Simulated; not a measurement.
# Na2WO4 (Fd-3m): H_i (bond centre, by O), q = −1, part 2 of 2

One charge state (−1) of a hydrogen interstitial in Na2WO4 (Fd-3m), run in a cell of 56 host atoms with 1 H put in.

Plane-wave PAW DFT, PBEsol and r2SCAN; relaxation and single points of a defect supercell at fixed charge in a uniform background.

So far. Step 3 (Single point): Under PBEsol at the first k-point of a 2×2×2 shifted mesh, the highest filled state is spread over 4 of 57 atoms, and the lowest empty one, 2.22 eV above it, is spread over 3 of 57 atoms.

**4. Levels and charges at this geometry, r2SCAN**

r2SCAN on the same structure is run to see how far the result rests on the functional, though not on the errors that semilocal functionals share; the sampling changes too, to one point at (¼, ¼, ¼), so differences hold both changes. This run also reports how far each state near the gap is spread.

The sampling is now one point at (¼, ¼, ¼).

Contents of qm1.r2scan/input.yaml:

```yaml
crystal:
  checkpoint: "../qm1.relax.run"
  host: checkpoint
total_charge: -1
basis:
  ecutwfc: 500
  xc_grid: 2
hamiltonian:
  xc: r2scan
kpoints:
  mp_grid: { grid: [1, 1, 1], shift: [0.25, 0.25, 0.25] }
scf:
  occupations: { method: fermi_dirac, width: 0.01 }
  max_iter: 100
output:
  forces: true
  eigenvalues: true
  charged_corrections:
    epsilon: 2.87
    static_epsilon: 6.09
    defect_position: [0.442943, 0.442943, 0.442943]
  eigenstates: { localisation: true }
  populations: true
  band_densities: [{ bands: [v1, v1] }, { bands: [c1, c1] }]
  write_density: true
  write_potential: true
  volumetric_format: npy
checkpoint:
  write: "../qm1.r2scan.run"
  compress: false
  write_wavefunctions: false
  write_every: 100000
```

Command:

```bash
> dft run input.yaml --threads 4 --pin off --max-ram 7536MiB --backend cpu --events-out ev --progress --plain --runs-dir out
```

Elapsed: 27 s, on 4 threads of Arm Neoverse V2, shared host; peak memory 1.9 GiB; 1.7 min of CPU time.

Under r2SCAN at one point at (¼, ¼, ¼) the largest force component on this structure is 0.36 eV/Å, so it isn't at rest in these settings.

Under r2SCAN at one point at (¼, ¼, ¼), the highest filled state is spread over 4 of 57 atoms, and the lowest empty one, 2.65 eV above it, is spread over 3 of 57 atoms.

Smooth density of the highest filled band in the ac plane at fractional y = 0.443, through the centre, with atoms of H within 0.45 Å of it.

Ten steps, logarithmic in the rise over the least value, from '_' (0.00 Å⁻³) to '@' (0.19 Å⁻³), each cell a mean:
```
____________________________________________________
____________________________________________________
____________________________________________________
____________________________________________________
____________________________________________________
____________________________________________________
______________________________....::....____________
______________________________..::--::..____________
__________________..::::::____..----::..____________
________________..::--++++==::::......______________
________________..--++##%%%%**::..__________________
________________..--++##@@@@%%++..__________________
__________________::==##%%@@%%**--__________________
__________________..::++######++--..________________
________________::--::::==++++--::..________________
________________..----....::::::..__________________
__________________....______..______________________
____________________________________________________
____________________________________________________
____________________________________________________
____________________________________________________
____________________________________________________
____________________________________________________
____________________________________________________
```
Columns run along a (9.1 Å), rows up along c (9.1 Å). Atoms in or near the plane, at fractional coordinates: H at (0.41, 0.41).

**5. A variation**

A result that moves with a numerical setting isn't converged in it, so settings are changed against the first run's last step.

Contents of qm1.try0/input.yaml:

```yaml
crystal:
  lattice:
    - [9.1091061, 0.0, 0.0]
    - [0.0, 9.1091061, 0.0]
    - [0.0, 0.0, 9.1091061]
  atoms:
    - { symbol: Na, position: [0.11708315, 0.37182898, 0.37158198] }
    - { symbol: Na, position: [0.12188948, 0.87346345, 0.87333854] }
[... 2 atom lines left out ...]
    - { symbol: Na, position: [0.37168328, 0.11697907, 0.37155147] }
[... 3 atom lines left out ...]
    - { symbol: Na, position: [0.37175111, 0.37181572, 0.11695895] }
[... 14 atom lines left out ...]
    - { symbol: W, position: [0.55419062, 0.55419083, 0.55404496] }
    - { symbol: O, position: [0.36358409, 0.13593066, 0.63760967] }
[... 3 atom lines left out ...]
    - { symbol: O, position: [0.13594005, 0.36357376, 0.6376373] }
[... 5 atom lines left out ...]
    - { symbol: O, position: [0.63774567, 0.13600077, 0.36340318] }
[... 6 atom lines left out ...]
    - { symbol: O, position: [0.38867674, 0.62781334, 0.62766368] }
[... 4 atom lines left out ...]
    - { symbol: O, position: [0.62784157, 0.38870906, 0.62769811] }
[... 4 atom lines left out ...]
    - { symbol: O, position: [0.62783883, 0.6278376, 0.38855955] }
    - { symbol: O, position: [0.34745724, 0.34742704, 0.34737281] }
[... 3 atom lines left out ...]
    - { symbol: H, position: [0.40984946, 0.40893707, 0.40910015] }
  host:
    repeats: [1, 1, 1]
    atoms:
      - { symbol: Na, position: [0.125, 0.375, 0.375] }
      - { symbol: Na, position: [0.125, 0.875, 0.875] }
      # ... 54 more atoms of the perfect host
total_charge: -1
basis:
  ecutwfc: "400 eV"
  xc_grid: 2
  ecutrho_ratio: 9
hamiltonian:
  xc: pbesol
kpoints:
  mp_grid: { grid: [1, 1, 1], shift: [0.25, 0.25, 0.25] }
scf:
  occupations: { method: fixed }
  max_iter: 100
output:
  forces: true
  eigenvalues: true
  charged_corrections:
    epsilon: 2.87
    static_epsilon: 6.09
    defect_position: [0.442943, 0.442943, 0.442943]
```

It took 13 s on 4 threads; peak memory 1.8 GiB; 49 s of CPU time.

The change under test: basis.ecutwfc = "400 eV" (was 420) and basis.ecutrho_ratio = 9. Keys that steer the run, such as step limits, occupations and the start, can differ too, as the input shows.

The energy moves by 0.297 eV against the sound run on this structure.

**6. Summary of results**

```
charge                                                                     : −1
total moment                                                               : none, the run has no spin polarisation
energy gained in the first finished relaxation of this state as set up     : 25.02 eV, from the start as set up
largest displacement from the places given at the start (PBEsol)           : 0.85 Å
neighbours of H57 (PBEsol)                                                 : O 0.98, W 2.29, Na 2.70, Na 2.70, Na 2.71, O 2.82, O 2.82, O 2.82 Å
correction by place-levels, image charge and alignment (PBEsol)            : 0.27 eV
highest filled state at the first k-point (PBEsol, 2×2×2 shifted mesh)     : spread over 4 of 57 atoms
lowest empty state at the first k-point (PBEsol, 2×2×2 shifted mesh)       : 2.22 eV above it, spread over 3 of 57 atoms
highest filled state at the first k-point (r2SCAN, one point at (¼, ¼, ¼)) : spread over 4 of 57 atoms
lowest empty state at the first k-point (r2SCAN, one point at (¼, ¼, ¼))   : 2.65 eV above it, spread over 3 of 57 atoms
```

**Reading.** At charge −1 the cell relaxes by 25.02 eV from its start (a figure that depends in part on that start) in its first finished relaxation; after the last one (PBEsol) atoms stand up to 0.85 Å from the places given at the start; at the first k-point (PBEsol, 2×2×2 shifted mesh) the highest filled state is spread over 4 of 57 atoms and the lowest empty one lies 2.22 eV above it. place-levels (PBEsol) holds charge −1 at 0 μB, and puts (0/−1) at 4.33 eV above the valence top, with a gap of 4.98 eV. The energy fell by 25.021 eV from the randomly displaced start; against the sites as typed, W24 ends farthest off, by 0.85 Å. Against a neutral run at the same places, place-levels reads the difference in charge as narrow (1.28 Å where it is widest against the cell, wide from 1.58 Å); the carrier so read can be that of either run. Keep in mind (PBEsol results): PBEsol makes the gap too small and tends to spread out bound carriers; spin–orbit coupling, which can matter with heavy atoms, is left out.

[Logs are printed without paths, hosts, clocks, repeated set-up lines and the standing remarks that a program may print on its own settings, such as how far it seeks lower states.]

[Hosts, paths, dates, database ids (printed as entryN), source tags and the programs' standing remarks are cut or masked in the printed files.]

[A defect's name tells the site on which it was built; relaxed atoms can leave that site.]

[For some hosts the program warned that the k-mesh of the response run may be too coarse for force constants and the static dielectric constant; such warnings are not shown here.]
